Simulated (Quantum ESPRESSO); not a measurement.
## MnAu: magnetocrystalline anisotropy

Which axis do the moments of MnAu prefer, and by how much?

Calculated with Quantum ESPRESSO 7.5; PBE; plane waves with PseudoDojo 0.4.1 SR PBE standard potentials, then spin–orbit coupling on the fully relativistic files of the same set.

## 1. Starting point

The structure is cubic, space group Pm-3m (No. 221). The conventional cell has a = 3.208 Å, b = 3.208 Å, c = 3.208 Å, α = 90.00°, β = 90.00°, γ = 90.00°. Nearest to Mn lie 8 Au at 2.78 Å. Au has 8 Mn at 2.78 Å nearest. Farther neighbours are not listed.

The cell comes from Materials Project 2023-11-01, a database of computed structures, and need not be the stable phase.

## 2. Collinear run on scalar-relativistic files

File pw.in:

```
&CONTROL
  calculation = 'scf'
  prefix = 'pwscf'
  outdir = './tmp'
  pseudo_dir = './pseudo'
  disk_io = 'low'
/
&SYSTEM
  ibrav = 0
  celldm(1) = 8
  nat = 2
  ntyp = 2
  ecutwfc = 72
  nbnd = 26
  occupations = 'smearing'
  smearing = 'fd'
  degauss = 0.00734986
  nspin = 2
  starting_magnetization(1) = 0.2333
  starting_magnetization(2) = 0
/
&ELECTRONS
  conv_thr = 4d-11
  electron_maxstep = 150
  mixing_beta = 0.3
/
ATOMIC_SPECIES
Mn     54.9380 Mn.upf
Au    196.9666 Au.upf
CELL_PARAMETERS alat
   0.7577230282948    0.0000000000000    0.0000000000000
   0.0000000000000    0.7577230282948    0.0000000000000
   0.0000000000000    0.0000000000000    0.7577230282948
ATOMIC_POSITIONS crystal
Mn      0.5000000000    0.5000000000    0.5000000000
Au      0.0000000000    0.0000000000    0.0000000000
K_POINTS automatic
8 8 8 0 0 0
```

On the command line:

```sh
> OMP_NUM_THREADS=1 mpirun -n 4 pw.x -nk 4 -in pw.in > pw.out
```

Output:

```text
Program PWSCF v.7.5 starts

     Message from routine setup:
     using ibrav=0 with symmetry is DISCOURAGED, use correct ibrav instead

     K-points division:     npool     =       4
     Subspace diagonalization in iterative solution of the eigenvalue problem:

     G-vector sticks info
     --------------------
     sticks:   dense  smooth     PW     G-vecs:    dense   smooth      PW
     Sum         845     845    253                18349    18349    3071

     Using Slab Decomposition

     bravais-lattice index     =            0
     lattice parameter (alat)  =       8.0000  a.u.
     unit-cell volume          =     222.7416 (a.u.)^3
     number of atoms/cell      =            2
     number of atomic types    =            2
     number of electrons       =        34.00
     number of Kohn-Sham states=           26
     kinetic-energy cutoff     =      72.0000  Ry
     charge density cutoff     =     288.0000  Ry
     scf convergence threshold =      4.0E-11
     mixing beta               =       0.3000
     number of iterations used =            8  plain     mixing
     Exchange-correlation= PBE
                           (   1   4   3   4   0   0   0)

     celldm(1)=   8.000000  celldm(2)=   0.000000  celldm(3)=   0.000000
     celldm(4)=   0.000000  celldm(5)=   0.000000  celldm(6)=   0.000000

     crystal axes: (cart. coord. in units of alat)
               a(1) = (   0.757723   0.000000   0.000000 )
               a(2) = (   0.000000   0.757723   0.000000 )
               a(3) = (   0.000000   0.000000   0.757723 )

     reciprocal axes: (cart. coord. in units 2 pi/alat)
               b(1) = (  1.319743  0.000000  0.000000 )
               b(2) = (  0.000000  1.319743  0.000000 )
               b(3) = (  0.000000  0.000000  1.319743 )

     PseudoPot. # 1 for Mn read from file:
     Mn.upf
     Pseudo is Norm-conserving + core correction, Zval = 15.0
     Generated using ONCVPSP code by D. R. Hamann
     Using radial grid of 1464 points,  6 beta functions with:
                l(1) =   0
                l(2) =   0
                l(3) =   1
                l(4) =   1
                l(5) =   2
                l(6) =   2

     PseudoPot. # 2 for Au read from file:
     Au.upf
     Pseudo is Norm-conserving + core correction, Zval = 19.0
     Generated using ONCVPSP code by D. R. Hamann
     Using radial grid of 1356 points,  7 beta functions with:
                l(1) =   0
                l(2) =   0
                l(3) =   1
                l(4) =   1
                l(5) =   2
                l(6) =   2
                l(7) =   3

     atomic species   valence    mass     pseudopotential
     Mn               15.00    54.93800     Mn( 1.00)
     Au               19.00   196.96660     Au( 1.00)

     Starting magnetic structure
     atomic species   magnetization
     Mn              0.233
     Au              0.000

     48 Sym. Ops., with inversion, found

   Cartesian axes

     site n.     atom                  positions (alat units)
         1        Mn     tau(   1) = (   0.3788615   0.3788615   0.3788615  )
         2        Au     tau(   2) = (   0.0000000   0.0000000   0.0000000  )

     number of k points=    35  Fermi-Dirac smearing, width (Ry)=  0.0073
                       cart. coord. in units 2pi/alat
        k(    1) = (   0.0000000   0.0000000   0.0000000), wk =   0.0019531
        k(    2) = (   0.0000000   0.0000000   0.1649679), wk =   0.0117188
        k(    3) = (   0.0000000   0.0000000   0.3299359), wk =   0.0117188
        k(    4) = (   0.0000000   0.0000000   0.4949038), wk =   0.0117188
        k(    5) = (   0.0000000   0.0000000  -0.6598717), wk =   0.0058594
        [... 30 further k-points ...]

     Dense  grid:    18349 G-vectors     FFT dimensions: (  36,  36,  36)

     Generating pointlists ...
     new r_m :   0.2707 (alat units)  2.1655 (a.u.) for type    1
     new r_m :   0.2707 (alat units)  2.1655 (a.u.) for type    2

     Initial potential from superposition of free atoms

     starting charge      33.9994, renormalised to      34.0000
     Starting wfcs are   20 randomized atomic wfcs +    6 random wfcs

     Self-consistent Calculation

     iteration #  1     ecut=    72.00 Ry     beta= 0.30
     Davidson diagonalization with overlap
     ethr =  1.00E-02,  avg # of iterations =  3.8

     total energy              =    -513.85015354 Ry
     estimated scf accuracy    <       1.02195822 Ry

     total magnetization       =     3.63 Bohr mag/cell
     absolute magnetization    =     3.64 Bohr mag/cell

     iteration #  2     ecut=    72.00 Ry     beta= 0.30
     Davidson diagonalization with overlap
     ethr =  3.01E-03,  avg # of iterations =  1.9

     total energy              =    -514.11890251 Ry
     estimated scf accuracy    <       0.88846915 Ry

     total magnetization       =     3.63 Bohr mag/cell
     absolute magnetization    =     3.69 Bohr mag/cell

     iteration #  3     ecut=    72.00 Ry     beta= 0.30
     Davidson diagonalization with overlap
     ethr =  2.61E-03,  avg # of iterations =  1.0

     total energy              =    -514.21516090 Ry
     estimated scf accuracy    <       0.02776426 Ry

     total magnetization       =     3.92 Bohr mag/cell
     absolute magnetization    =     4.00 Bohr mag/cell

     [... further iterations left out ...]

     iteration # 11     ecut=    72.00 Ry     beta= 0.30
     Davidson diagonalization with overlap
     ethr =  3.18E-10,  avg # of iterations =  2.0

     total energy              =    -514.22850054 Ry
     estimated scf accuracy    <       0.00000005 Ry

     total magnetization       =     4.13 Bohr mag/cell
     absolute magnetization    =     4.29 Bohr mag/cell

     iteration # 12     ecut=    72.00 Ry     beta= 0.30
     Davidson diagonalization with overlap
     ethr =  1.51E-10,  avg # of iterations =  2.0

     total energy              =    -514.22850056 Ry
     estimated scf accuracy    <          4.8E-09 Ry

     total magnetization       =     4.13 Bohr mag/cell
     absolute magnetization    =     4.29 Bohr mag/cell

     iteration # 13     ecut=    72.00 Ry     beta= 0.30
     Davidson diagonalization with overlap
     ethr =  1.41E-11,  avg # of iterations =  2.0

     total energy              =    -514.22850056 Ry
     estimated scf accuracy    <          3.0E-10 Ry

     total magnetization       =     4.13 Bohr mag/cell
     absolute magnetization    =     4.29 Bohr mag/cell

     iteration # 14     ecut=    72.00 Ry     beta= 0.30
     Davidson diagonalization with overlap
     ethr =  8.94E-13,  avg # of iterations =  2.0

     Magnetic moment per site  (integrated on atomic sphere of radius R)
     atom   1 (R=0.271)  charge= 13.5937  magn=  3.9589
     atom   2 (R=0.271)  charge= 17.0814  magn=  0.0877

     End of self-consistent calculation

     [... lines left out ...]
     the Fermi energy is    17.5164 ev

!    total energy              =    -514.22850056 Ry
     estimated scf accuracy    <          1.7E-11 Ry
     smearing contrib. (-TS)   =      -0.00287286 Ry
     internal energy E=F+TS    =    -514.22562770 Ry

     The total energy is F=E-TS. E is the sum of the following terms:
     one-electron contribution =    -185.91215298 Ry
     hartree contribution      =     110.17066547 Ry
     xc contribution           =     -88.79174818 Ry
     ewald contribution        =    -349.69239200 Ry

     total magnetization       =     4.13 Bohr mag/cell
     absolute magnetization    =     4.29 Bohr mag/cell

     convergence has been achieved in  14 iterations

=------------------------------------------------------------------------------=
   JOB DONE.
=------------------------------------------------------------------------------=
```

Elapsed: 18 s, on 4 MPI ranks of Arm Neoverse V2, shared host; peak memory 0.29 GiB; 73 s of CPU time.

Spin moment in the atom's sphere by atom:

```csv
atom,spin moment in the atom's sphere (μB)
Mn1,3.96
Au2,0.09
```

This step gave:

```
smearing term TS       : 0.03909 eV
magnetization          : 4.127 μB
absolute magnetization : 4.291 μB
final state            : ferromagnetic
```

## 3. One pass along [001] on 10×10×10

Each pass runs in a folder of its own that holds a copy of a collinear save from that input. The collinear spin density is turned to the axis, and its potential is diagonalised once with spin–orbit coupling on fully relativistic PseudoDojo files; the sums over occupied states, with the smearing term, are then compared.

File pass.in:

```
&CONTROL
  calculation = 'nscf'
  prefix = 'pwscf'
  outdir = './tmp'
  pseudo_dir = './pseudo_fr'
  disk_io = 'low'
/
&SYSTEM
  ibrav = 0
  celldm(1) = 8
  nat = 2
  ntyp = 2
  ecutwfc = 72
  nbnd = 48
  occupations = 'smearing'
  smearing = 'fd'
  degauss = 0.00734986
  noncolin = .true.
  lspinorb = .true.
  lforcet = .true.
  starting_magnetization(1) = 0.2333
  angle1(1) = 0
  angle2(1) = 0
  starting_magnetization(2) = 0
  angle1(2) = 0
  angle2(2) = 0
/
&ELECTRONS
  conv_thr = 4d-11
  electron_maxstep = 150
  mixing_beta = 0.3
  startingpot = 'file'
  startingwfc = 'random'
  diago_thr_init = 1d-09
  diago_full_acc = .true.
/
ATOMIC_SPECIES
Mn     54.9380 Mn.upf
Au    196.9666 Au.upf
CELL_PARAMETERS alat
   0.7577230282948    0.0000000000000    0.0000000000000
   0.0000000000000    0.7577230282948    0.0000000000000
   0.0000000000000    0.0000000000000    0.7577230282948
ATOMIC_POSITIONS crystal
Mn      0.5000000000    0.5000000000    0.5000000000
Au      0.0000000000    0.0000000000    0.0000000000
K_POINTS automatic
10 10 10 0 0 0
```

On the command line:

```sh
> OMP_NUM_THREADS=1 mpirun -n 4 pw.x -nk 4 -in pass.in > pass.out
```

Output:

```text
[banner, memory and clock lines left out]
Program PWSCF v.7.5 starts

     Fixed quantization axis for GGA:     0.000000    0.000000    1.000000
     Message from routine setup:
     using ibrav=0 with symmetry is DISCOURAGED, use correct ibrav instead

     bravais-lattice index     =            0
     lattice parameter (alat)  =       8.0000  a.u.
     unit-cell volume          =     222.7416 (a.u.)^3
     number of atoms/cell      =            2
     number of atomic types    =            2
     number of electrons       =        34.00
     number of Kohn-Sham states=           48
     kinetic-energy cutoff     =      72.0000  Ry
     charge density cutoff     =     288.0000  Ry
     Exchange-correlation= PBE
                           (   1   4   3   4   0   0   0)
     Noncollinear calculation with spin-orbit

     [... lines left out ...]
     PseudoPot. # 1 for Mn read from file:
     Mn.upf
     Pseudo is Norm-conserving + core correction, Zval = 15.0

     PseudoPot. # 2 for Au read from file:
     Au.upf
     Pseudo is Norm-conserving + core correction, Zval = 19.0

     atomic species   valence    mass     pseudopotential
     Mn               15.00    54.93800     Mn( 1.00)
     Au               19.00   196.96660     Au( 1.00)

     16 Sym. Ops., with inversion, found

   Cartesian axes

     site n.     atom                  positions (alat units)
         1        Mn     tau(   1) = (   0.3788615   0.3788615   0.3788615  )
         2        Au     tau(   2) = (   0.0000000   0.0000000   0.0000000  )

     number of k points=   126  Fermi-Dirac smearing, width (Ry)=  0.0073

     Number of k-points >= 100: set verbosity='high' to print them.

     Dense  grid:    18349 G-vectors     FFT dimensions: (  36,  36,  36)

     Generating pointlists ...
     new r_m :   0.2707 (alat units)  2.1655 (a.u.) for type    1
     new r_m :   0.2707 (alat units)  2.1655 (a.u.) for type    2
     Message from routine read_rhog:
     some spin components not found

 -----------
Spin angles Theta, Phi (degree) =   0.0000  0.0000
 -----------

     The potential is recalculated from file :
     [... lines left out ...]
     Starting wfcs are random

     Band Structure Calculation
     Davidson diagonalization with overlap

     ethr =  1.00E-09,  avg # of iterations = 31.5

     End of band structure calculation

     Number of k-points >= 100: set verbosity='high' to print the bands.

     the Fermi energy is    17.5755 ev
     (compare with:    17.5164 eV, computed in scf)
```

The job ended after 85 s (4 MPI ranks; peak memory 0.67 GiB; 5.7 min of CPU time).

## 4. One pass along [111] on 10×10×10

Edit pass.in of step 3 so:

```diff
@@ -21,7 +21,7 @@
   starting_magnetization(1) = 0.2333
-  angle1(1) = 0
-  angle2(1) = 0
+  angle1(1) = 54.7356
+  angle2(1) = 45
   starting_magnetization(2) = 0
-  angle1(2) = 0
-  angle2(2) = 0
+  angle1(2) = 54.7356
+  angle2(2) = 45
 /
```

Output:

```text
     [... lines left out ...]
Program PWSCF v.7.5 starts
     [... lines left out ...]
     number of atoms/cell      =            2
     [... lines left out ...]
     number of electrons       =        34.00
     number of Kohn-Sham states=           48
     kinetic-energy cutoff     =      72.0000  Ry
     charge density cutoff     =     288.0000  Ry
     [... lines left out ...]
     Noncollinear calculation with spin-orbit
     [... lines left out ...]
     12 Sym. Ops., with inversion, found
     [... lines left out ...]
     number of k points=   116  Fermi-Dirac smearing, width (Ry)=  0.0073
     [... lines left out ...]
Spin angles Theta, Phi (degree) =  54.7356 45.0000
     [... lines left out ...]
     the Fermi energy is    17.5752 ev
     (compare with:    17.5164 eV, computed in scf)
```

It took 77 s on 4 MPI ranks; peak memory 0.66 GiB.

## 5. One pass along [110] on 10×10×10

Edit pass.in of step 4 so:

```diff
@@ -21,6 +21,6 @@
   starting_magnetization(1) = 0.2333
-  angle1(1) = 54.7356
+  angle1(1) = 90
   angle2(1) = 45
   starting_magnetization(2) = 0
-  angle1(2) = 54.7356
+  angle1(2) = 90
   angle2(2) = 45
```

Output:

```text
     [... lines left out ...]
Program PWSCF v.7.5 starts
     [... lines left out ...]
     number of atoms/cell      =            2
     [... lines left out ...]
     number of electrons       =        34.00
     number of Kohn-Sham states=           48
     kinetic-energy cutoff     =      72.0000  Ry
     charge density cutoff     =     288.0000  Ry
     [... lines left out ...]
     Noncollinear calculation with spin-orbit
     [... lines left out ...]
      8 Sym. Ops., with inversion, found
     [... lines left out ...]
     number of k points=   186  Fermi-Dirac smearing, width (Ry)=  0.0073
     [... lines left out ...]
Spin angles Theta, Phi (degree) =  90.0000 45.0000
     [... lines left out ...]
     the Fermi energy is    17.5753 ev
     (compare with:    17.5164 eV, computed in scf)
```

It took 2.1 min on 4 MPI ranks; peak memory 0.89 GiB; 8.2 min of CPU time.

## 6. The smearing term

The sum of energies times occupations is what pw.x prints as eband (for fewer than 100 k points). With Fermi–Dirac smearing the quantity to compare holds −TS as well, computed here from the energies and weights in the run's XML file (meV a cell, from the first axis, mesh 10×10×10):

```csv
axis,plain sum,−TS,free energy
[001],0.0000,0.0000,0.0000
[111],-0.0571,0.0513,-0.0057
[110],-0.0446,0.0399,-0.0047
```

## 7. The axes together

A pass yields neither state nor moment: for the force theorem these columns are the collinear run's. Anisotropy, by row:

```csv
way,mesh,axis,state,energy less the first axis' (meV a primitive cell),largest spin moment (μB),CPU time (s)
force theorem,10x10x10,[001],ferromagnetic,0,3.959,341.6
force theorem,10x10x10,[111],ferromagnetic,-0.00573,3.959,308.3
force theorem,10x10x10,[110],ferromagnetic,-0.0047,3.959,493
```

## 8. Summary of results

- state: ferromagnetic
- largest spin moment: 3.96 μB
- easy axis of those tried, on this mesh: not resolved
- energy along [111] less [001] (force theorem): -0.00573 meV a primitive cell, -0.028 MJ/m³

In words: On 10×10×10, leaving out the smearing term would shift a difference by 0.051 meV, against 0.0057 meV for the largest. Differences this small usually change with the mesh, so the easy axis is taken as not resolved. One mesh cannot show that the size is converged, and with itinerant moments even the sign can change with the mesh. Shape anisotropy is not included. The moments were started parallel in the primitive cell; if the crystal orders otherwise, its anisotropy is another. Energies are free energies at an electronic temperature of 1160 K, which lowers moments and differences where the moments are itinerant. The cutoff lies under the 96 Ry that these files are usually run at.

[Logs and program files are shortened in this print: banners, set-up blocks, solver, clock and traceback lines can be left out without a mark of their own.]

[Logs are printed without paths, hosts, clocks, repeated set-up lines and the standing remarks that a program may print on its own settings, such as how far it seeks lower states.]

[Hosts, paths, dates, database ids (printed as entryN), source tags and the programs' standing remarks are cut or masked in the printed files.]

[Where a cell is said to come from a database of computed structures, the database is the Materials Project.]
